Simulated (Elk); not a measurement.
**CsI (Pm-3m): optical spectra by all-electron TDDFT kernels and BSE**

Wanted: ε₂ and ε(0) of CsI (Pm-3m) at five levels, with cost.

Calculated with Elk 11.2.3 (patched build); PBE with a scissors shift, linear response and BSE, all-electron APW+lo.

## (1) The structure

Symmetry: Pm-3m, No. 221, cubic system. The conventional cell has a = 4.567 Å, b = 4.567 Å, c = 4.567 Å, α = 90.00°, β = 90.00°, γ = 90.00°. Nearest to Cs lie 8 I at 3.95 Å. Nearest to I lie 8 Cs at 3.95 Å. Farther neighbours and most contacts between anions are not listed.

Structure file:

```cif
data_structure
_symmetry_space_group_name_H-M 'Pm-3m'
_symmetry_Int_Tables_number 221
_cell_length_a 4.5667
_cell_length_b 4.5667
_cell_length_c 4.5667
_cell_angle_alpha 90.000
_cell_angle_beta 90.000
_cell_angle_gamma 90.000
_cell_volume 95.24
loop_
_atom_site_label
_atom_site_type_symbol
_atom_site_symmetry_multiplicity
_atom_site_Wyckoff_symbol
_atom_site_fract_x
_atom_site_fract_y
_atom_site_fract_z
_atom_site_occupancy
Cs1 Cs 1 a 0.00000 0.00000 0.00000 1
I1 I 1 b 0.50000 0.50000 0.50000 1
```

The cell and positions come from the Crystallography Open Database and are kept as given unless a step says otherwise. Spin-orbit coupling is left out unless a step names it.

## (2) Ground state

File elk.in:

```
tasks
  0

xctype
  20

rgkmax
  8.5

gmaxvr
  18.0

lmaxapw
  10

lmaxo
  8

nxlo
  2

lorbcnd
  .true.

autolinengy
  .true.

tshift
  .false.

ngridk
  4 4 4

swidth
  0.0005

maxscl
  80

sppath
  './'

avec
  8.6298122933 0.0000000000 0.0000000000
  0.0000000000 8.6298122933 0.0000000000
  0.0000000000 0.0000000000 8.6298122933

atoms
  2
  'Cs.in'
  1
  0.0000000000 0.0000000000 0.0000000000
  'I.in'
  1
  0.5000000000 0.5000000000 0.5000000000
```

Command:

```sh
$ OMP_NUM_THREADS=8 elk > log
```

Numbers of over 12 decimals in the logs are rounded to 6 here.

Log:

```text
┌─────────────────────────┐
│ Elk code version 11.2.3 │
└─────────────────────────┘

All units are atomic (Hartree, Bohr, etc.)

┌─────────────────────────────────────────────────┐
│ Ground-state run starting from atomic densities │
└─────────────────────────────────────────────────┘

Lattice vectors :
   8.629812293       0.000000000       0.000000000
   0.000000000       8.629812293       0.000000000
   0.000000000       0.000000000       8.629812293

Reciprocal lattice vectors :
  0.7280790235       0.000000000       0.000000000
   0.000000000      0.7280790235       0.000000000
   0.000000000       0.000000000      0.7280790235

Unit cell volume      :    642.6937085
Brillouin zone volume :   0.3859540092

Muffin-tin inner radius fraction :   0.1000000000E-01

Nuclei treated as point charges

Species : 1 (Cs)
 parameters loaded from : Cs.in
 name : caesium
 nuclear charge    :   -55.00000000
 electronic charge :    55.00000000
 atomic mass :    242271.8146
 muffin-tin radius :    2.800000000
 number of radial points in muffin-tin :   1393
 inner part over the whole radius :   0.9975634425E-02
 number on inner part of muffin-tin    :    996
 approximate nuclear radius :   0.9115647269E-04
 number of mesh points to nuclear radius :    503
 atomic positions (lattice), magnetic fields (Cartesian) :
  1 :   0.00000000  0.00000000  0.00000000    0.00000000  0.00000000  0.00000000

Species : 2 (I)
 parameters loaded from : I.in
 name : iodine
 nuclear charge    :   -53.00000000
 electronic charge :    53.00000000
 atomic mass :    231332.6972
 muffin-tin radius :    2.600000000
 number of radial points in muffin-tin :   1193
 inner part over the whole radius :   0.9964907323E-02
 number on inner part of muffin-tin    :    851
 approximate nuclear radius :   0.9002358621E-04
 number of mesh points to nuclear radius :    431
 atomic positions (lattice), magnetic fields (Cartesian) :
  1 :   0.50000000  0.50000000  0.50000000    0.00000000  0.00000000  0.00000000

Total number of atoms per unit cell :    2
Total muffin-tin volume :    165.5744992
 ratio of muffin-tin to unit cell volume :   0.2576258287

Spin treatment :
 spin-unpolarised

Number of Bravais lattice symmetries :   48
Number of crystal symmetries         :   48
Crystal has inversion symmetry
Real symmetric eigensolver will be used

k-point grid :      4     4     4
k-point offset :    0.000000000       0.000000000       0.000000000
k-point set is reduced with full crystal symmetry group
Total number of k-points :       10

Muffin-tin radius times maximum |G+k| :    8.500000000
 using average radius
Maximum |G+k| for APW functions       :    3.148148148
Maximum (1/2)|G+k|²                   :    4.955418381
Maximum |G| for potential and density :    18.00000000
Constant for pseudocharge density :   13
 order of it for each species :   20  20
[...]
sum of occupied eigenvalues :     -9132.9144958287
 electron kinetic            :      15840.962702979
 core electron kinetic       :      15413.607755005
 Coulomb                     :     -30376.621834938
 Coulomb potential           :     -24474.092618965
 nuclear-nuclear             :     -1229.9271107573
 electron-nuclear            :     -33834.798301487
 Hartree                     :      4688.1035773066
 Madelung                    :     -18139.575525455
 xc potential                :     -499.78457984301
 exchange                    :     -368.60456795706
 correlation                 :     -5.837274
 electron entropic           :    -0.10916070737664E-11
 total energy                :     -14910.100973537

Difference between fixed linearisation and Fermi energies (dlefe) :  -0.1669229664

Density of states at Fermi energy :   0.2000209366E-06
 (states/Hartree/unit cell)

Estimated indirect band gap :   0.1540468226
 from k-point 6 to k-point 1
Estimated direct band gap   :   0.1556883909
 at k-point 1

Charges :
 core                        :    72.00000000
 valence                     :    36.00000000
 interstitial                :    4.050041136
 muffin-tins (core leakage)
  species : 1 (Cs)
   atom 1                    :    52.91914760     (  0.1213465981E-04)
  species : 2 (I)
   atom 1                    :    51.03081126     (  0.2009943349E-03)
 total in muffin-tins        :    103.9499589
 total calculated charge     :    107.9997939
 total charge                :    108.0000000
 error                       :   0.2061456935E-03

[... loops left out ...]

┌──────────────────┐
│ Loop number : 15 │
└──────────────────┘

Energies :
 Fermi                       :     0.91315294017227E-01
 sum of occupied eigenvalues :     -9120.1089188628
 electron kinetic            :      15841.092842941
 core electron kinetic       :      15412.779237602
 Coulomb                     :     -30376.100892016
 Coulomb potential           :     -24472.316985289
 nuclear-nuclear             :     -1229.9271107573
 electron-nuclear            :     -33834.993240964
 Hartree                     :      4688.8194597049
 Madelung                    :     -18139.942399372
 xc potential                :     -488.88477651457
 exchange                    :     -368.61960988514
 correlation                 :     -5.838758
 electron entropic           :    -0.10840408934804E-11
 total energy                :     -14909.466417016

Difference between fixed linearisation and Fermi energies (dlefe) :  -0.1864299450

Density of states at Fermi energy :   0.2000161573E-06
 (states/Hartree/unit cell)

Estimated indirect band gap :   0.1430498997
 from k-point 6 to k-point 1
Estimated direct band gap   :   0.1461824990
 at k-point 1

Charges :
 core                        :    72.00000000
 valence                     :    36.00000000
 interstitial                :    4.005901069
 muffin-tins (core leakage)
  species : 1 (Cs)
   atom 1                    :    53.01963421     (  0.1203294503E-04)
  species : 2 (I)
   atom 1                    :    50.97446472     (  0.2007063665E-03)
 total in muffin-tins        :    103.9940989
 total calculated charge     :    107.9997959
 total charge                :    108.0000000
 error                       :   0.2040918103E-03

┌──────────────────────────────┐
│ Self-consistent loop stopped │
└──────────────────────────────┘

Warning : core states of species 2 leak from the muffin-tin :   0.2007063665E-03

Wrote STATE.OUT
```

Wall time 9.1 s (8 threads of Arm Neoverse V2, shared host); peak memory 0.33 GiB.

Gap 3.89 eV, least direct gap 3.98 eV on this mesh.

## (3) TB09 potential

The TB09 potential is fitted to give wider gaps than a GGA at the cost of a density functional; the difference of the two least direct gaps sets the scissors shift.

Changes to elk.in since step 2:

```diff
@@ -4,3 +4,3 @@
 xctype
-  20
+  100 208 12
 
@@ -18,9 +18,3 @@
 
-nxlo
-  2
-
 lorbcnd
-  .true.
-
-autolinengy
   .true.
@@ -37,3 +31,12 @@
 maxscl
-  80
+  35
+
+mixtype
+  3
+
+epspot
+  1.e-5
+
+epsengy
+  1.0
```

Command:

```sh
$ OMP_NUM_THREADS=8 elk > log
```

Log:

```text
┌─────────────────────────┐
│ Elk code version 11.2.3 │
└─────────────────────────┘

All units are atomic (Hartree, Bohr, etc.)

┌─────────────────────────────────────────────────┐
│ Ground-state run starting from atomic densities │
└─────────────────────────────────────────────────┘

Lattice vectors :
   8.629812293       0.000000000       0.000000000
   0.000000000       8.629812293       0.000000000
   0.000000000       0.000000000       8.629812293

Reciprocal lattice vectors :
  0.7280790235       0.000000000       0.000000000
[...]
muffin-tins (core leakage)
  species : 1 (Cs)
   atom 1                    :    53.09530458     (  0.1130088246E-04)
  species : 2 (I)
   atom 1                    :    51.07025838     (  0.1923038845E-03)
 total in muffin-tins        :    104.1655630
 total calculated charge     :    107.9998062
 total charge                :    108.0000000
 error                       :   0.1938428683E-03

Tran-Blaha '09 constant c :    1.268412806

┌──────────────────────────────┐
│ Self-consistent loop stopped │
└──────────────────────────────┘

Warning : core states of species 2 leak from the muffin-tin :   0.1923038845E-03

Wrote STATE.OUT
[key lines of the parts left out:]
total energy                :     -14534.686786051
```

It took 40 s on 8 threads; peak memory 0.42 GiB.

Gap 5.24 eV, least direct gap 5.31 eV on this mesh. The potential's own target was not met, but the gap had settled. The shift taken is 1.332 eV.

## (4) Shifted mesh for spectra

Spectra converge faster on a mesh shifted off the symmetry points, so the states are solved again there.

Changes to elk.in since step 3:

```diff
@@ -4,3 +4,3 @@
 xctype
-  100 208 12
+  20
 
@@ -18,3 +18,9 @@
 
+nxlo
+  2
+
 lorbcnd
+  .true.
+
+autolinengy
   .true.
@@ -25,3 +31,3 @@
 ngridk
-  4 4 4
+  2 2 2
 
@@ -31,12 +37,9 @@
 maxscl
-  35
+  80
 
-mixtype
-  3
+vkloff
+  0.05 0.15 0.25
 
-epspot
-  1.e-5
-
-epsengy
-  1.0
+nempty
+  10
```

Command:

```sh
$ OMP_NUM_THREADS=8 elk > log
```

Log:

```text
┌─────────────────────────┐
│ Elk code version 11.2.3 │
└─────────────────────────┘

All units are atomic (Hartree, Bohr, etc.)

┌─────────────────────────────────────────────────┐
│ Ground-state run starting from atomic densities │
└─────────────────────────────────────────────────┘

Lattice vectors :
   8.629812293       0.000000000       0.000000000
   0.000000000       8.629812293       0.000000000
   0.000000000       0.000000000       8.629812293

Reciprocal lattice vectors :
  0.7280790235       0.000000000       0.000000000
[...]
interstitial                :    3.994200734
 muffin-tins (core leakage)
  species : 1 (Cs)
   atom 1                    :    53.01933340     (  0.1203073366E-04)
  species : 2 (I)
   atom 1                    :    50.98646586     (  0.2009698311E-03)
 total in muffin-tins        :    104.0057993
 total calculated charge     :    107.9997969
 total charge                :    108.0000000
 error                       :   0.2030910079E-03

┌──────────────────────────────┐
│ Self-consistent loop stopped │
└──────────────────────────────┘

Warning : core states of species 2 leak from the muffin-tin :   0.2009698311E-03

Wrote STATE.OUT
[key lines of the parts left out:]
total energy                :     -14909.463007146
```

It took 8.8 s on 8 threads; peak memory 0.32 GiB.

Gap 4.38 eV, least direct gap 4.45 eV on this mesh.

## (5) Independent particles

The simplest spectrum: a sum over transitions, no local fields.

Changes to elk.in since step 4:

```diff
@@ -1,3 +1,4 @@
 tasks
-  0
+  120
+  121
 
@@ -33,8 +34,2 @@
 
-swidth
-  0.0005
-
-maxscl
-  80
-
 vkloff
@@ -44,2 +39,20 @@
   10
+
+swidth
+  0.00551
+
+scissor
+  0.04895
+
+gmaxrf
+  2.5
+
+wplot
+  286 100 0
+  0.0 0.5259
+
+optcomp
+  1 1
+  2 2
+  3 3
```

Command:

```sh
$ OMP_NUM_THREADS=8 elk > log
```

Log:

```text
┌─────────────────────────────────┐
│ Elk code version 11.2.3 started │
└─────────────────────────────────┘

Info(readinput): the functional depends on the density's gradient
 muffin-tin radial points multiplied by    2.00000
 (not where nrmtscf is given)

┌────────────────────┐
│ Current task : 120 │
└────────────────────┘

Info(genpmat): 1 of 8 k-points
Info(genpmat): 7 of 8 k-points
[... further progress lines ...]

Info(writepmat):
 momentum matrix elements written to file PMAT.OUT

┌────────────────────┐
│ Current task : 121 │
└────────────────────┘
Info(dielectric): 1 of 8 k-points
Info(dielectric): 5 of 8 k-points
[... further progress lines ...]

Info(dielectric):
 dielectric tensor written to EPSILON_ij.OUT
 optical conductivity written to SIGMA_ij.OUT
 for components
  i = 1, j = 1
  i = 2, j = 2
  i = 3, j = 3

┌──────────────────┐
│ Elk code stopped │
└──────────────────┘
```

Run time: 1.1 s. Hardware: 8 threads; peak memory 0.22 GiB; 5.4 s of CPU time.

ε(0) = 3.48, tallest peak 7.67 at 6.65 eV.

## (6) RPA with local fields

Local fields come in through the Hartree kernel.

Changes to elk.in since step 5:

```diff
@@ -1,4 +1,3 @@
 tasks
-  120
-  121
+  320
 
@@ -47,3 +46,3 @@
 gmaxrf
-  2.5
+  1.5
 
@@ -57,2 +56,5 @@
   3 3
+
+fxctype
+  1
```

Command:

```sh
$ OMP_NUM_THREADS=8 elk > log
```

Log:

```text
┌─────────────────────────────────┐
│ Elk code version 11.2.3 started │
└─────────────────────────────────┘

Info(readinput): the functional depends on the density's gradient
 muffin-tin radial points multiplied by    2.00000
 (not where nrmtscf is given)

┌────────────────────┐
│ Current task : 320 │
└────────────────────┘
Info(tddftlr): 1 of 8 k-points
Info(tddftlr): 2 of 8 k-points
[... further progress lines ...]

Info(tddftlr):
 Dielectric tensor written to EPSILON_TDDFT_ij.OUT
 Inverse written to EPSINV_TDDFT_ij.OUT
 Macroscopic part written to EPSM_TDDFT_ij.OUT
 for components
  i = 1, j = 1
  i = 2, j = 2
  i = 3, j = 3

 Faraday angle parameters Δδ and Δβ written to FARADAY.OUT
 MOKE Kerr angle written to KERR_TDDFT.OUT
 Magnetic linear dichroism (MLD) spectrum written to MLD.OUT

 Note that the q-vector is zero and therefore the head of the
 tensor is a 3 × 3 matrix and the wings are 3 × ngrf matrices

┌──────────────────┐
│ Elk code stopped │
└──────────────────┘
```

The job ended after 1.4 s (8 threads; peak memory 0.25 GiB).

ε(0) = 2.98, tallest peak 5.07 at 6.70 eV.

## (7) Bootstrap kernel

The bootstrap kernel is long-ranged and tied to the screening, and can bind an exciton.

Changes to elk.in since step 6:

```diff
@@ -58,3 +58,3 @@
 fxctype
-  1
+  210
```

Command:

```sh
$ OMP_NUM_THREADS=8 elk > log
```

Log:

```text
┌─────────────────────────────────┐
│ Elk code version 11.2.3 started │
└─────────────────────────────────┘

Info(readinput): the functional depends on the density's gradient
 muffin-tin radial points multiplied by    2.00000
 (not where nrmtscf is given)

┌────────────────────┐
│ Current task : 320 │
└────────────────────┘
Info(tddftlr): 1 of 8 k-points
Info(tddftlr): 6 of 8 k-points
[... further progress lines ...]
Info(tddftlr): done 10 bootstrap iterations
 head of matrix v⁻¹⸍² f_xc v⁻¹⸍² :   0.2239839626
  multiplied by -4π gives α :   -2.814665486

Info(tddftlr):
 Dielectric tensor written to EPSILON_TDDFT_ij.OUT
 Inverse written to EPSINV_TDDFT_ij.OUT
 Macroscopic part written to EPSM_TDDFT_ij.OUT
 for components
  i = 1, j = 1
  i = 2, j = 2
  i = 3, j = 3

 Faraday angle parameters Δδ and Δβ written to FARADAY.OUT
 MOKE Kerr angle written to KERR_TDDFT.OUT
 Magnetic linear dichroism (MLD) spectrum written to MLD.OUT

 Note that the q-vector is zero and therefore the head of the
 tensor is a 3 × 3 matrix and the wings are 3 × ngrf matrices

┌──────────────────┐
│ Elk code stopped │
└──────────────────┘
```

Elapsed: 1.8 s, on 8 threads; peak memory 0.25 GiB.

ε(0) = 3.44, tallest peak 8.75 at 5.70 eV.

## (8) Adiabatic LDA kernel

A local kernel lacks the 1/q² term that binds excitons in a solid.

Changes to elk.in since step 7:

```diff
@@ -58,3 +58,3 @@
 fxctype
-  210
+  3
```

Command:

```sh
$ OMP_NUM_THREADS=8 elk > log
```

Log:

```text
┌─────────────────────────────────┐
│ Elk code version 11.2.3 started │
└─────────────────────────────────┘

Info(readinput): the functional depends on the density's gradient
 muffin-tin radial points multiplied by    2.00000
 (not where nrmtscf is given)

┌────────────────────┐
│ Current task : 320 │
└────────────────────┘
Info(tddftlr): 1 of 8 k-points
Info(tddftlr): 8 of 8 k-points
[... further progress lines ...]

Info(tddftlr):
 Dielectric tensor written to EPSILON_TDDFT_ij.OUT
 Inverse written to EPSINV_TDDFT_ij.OUT
 Macroscopic part written to EPSM_TDDFT_ij.OUT
 for components
  i = 1, j = 1
  i = 2, j = 2
  i = 3, j = 3

 Faraday angle parameters Δδ and Δβ written to FARADAY.OUT
 MOKE Kerr angle written to KERR_TDDFT.OUT
 Magnetic linear dichroism (MLD) spectrum written to MLD.OUT

 Note that the q-vector is zero and therefore the head of the
 tensor is a 3 × 3 matrix and the wings are 3 × ngrf matrices

┌──────────────────┐
│ Elk code stopped │
└──────────────────┘
```

Run time: 5.4 s. Hardware: 8 threads; peak memory 0.25 GiB; 12 s of CPU time.

ε(0) = 3.14, tallest peak 5.48 at 6.65 eV.

## (9) Inverse dielectric matrix

The static inverse dielectric matrix screens the electron-hole attraction in the next steps.

Changes to elk.in since step 8:

```diff
@@ -1,3 +1,3 @@
 tasks
-  320
+  180
 
@@ -46,3 +46,3 @@
 gmaxrf
-  1.5
+  2.5
 
@@ -56,5 +56,2 @@
   3 3
-
-fxctype
-  3
```

Command:

```sh
$ OMP_NUM_THREADS=8 elk > log
```

Log:

```text
┌─────────────────────────────────┐
│ Elk code version 11.2.3 started │
└─────────────────────────────────┘

Info(readinput): the functional depends on the density's gradient
 muffin-tin radial points multiplied by    2.00000
 (not where nrmtscf is given)

┌────────────────────┐
│ Current task : 180 │
└────────────────────┘

Info(epsinv): 1 of 4 q-points
Info(epsinv): 2 of 4 q-points
[... further progress lines ...]

Info(writeepsinv):
 inverse RPA dielectric function, ϵ⁻¹(G,G',q,w), written to EPSINV.OUT

┌──────────────────┐
│ Elk code stopped │
└──────────────────┘
```

Run time: 6.5 s. Hardware: 8 threads; peak memory 0.26 GiB; 48 s of CPU time.

[end of part 1 of 2]

[Paths, hosts, dates, memory and timing lines, banners, echoed tables and standing remarks are left out of the program output.]

[Logs are printed without paths, hosts, clocks, repeated set-up lines and the standing remarks that a program may print on its own settings, such as how far it seeks lower states.]

[Runs of the session that timed out or met a known fault of the program may be left out.]

[Hosts, paths, dates, database ids (printed as entryN), source tags and the programs' standing remarks are cut or masked in the printed files.]
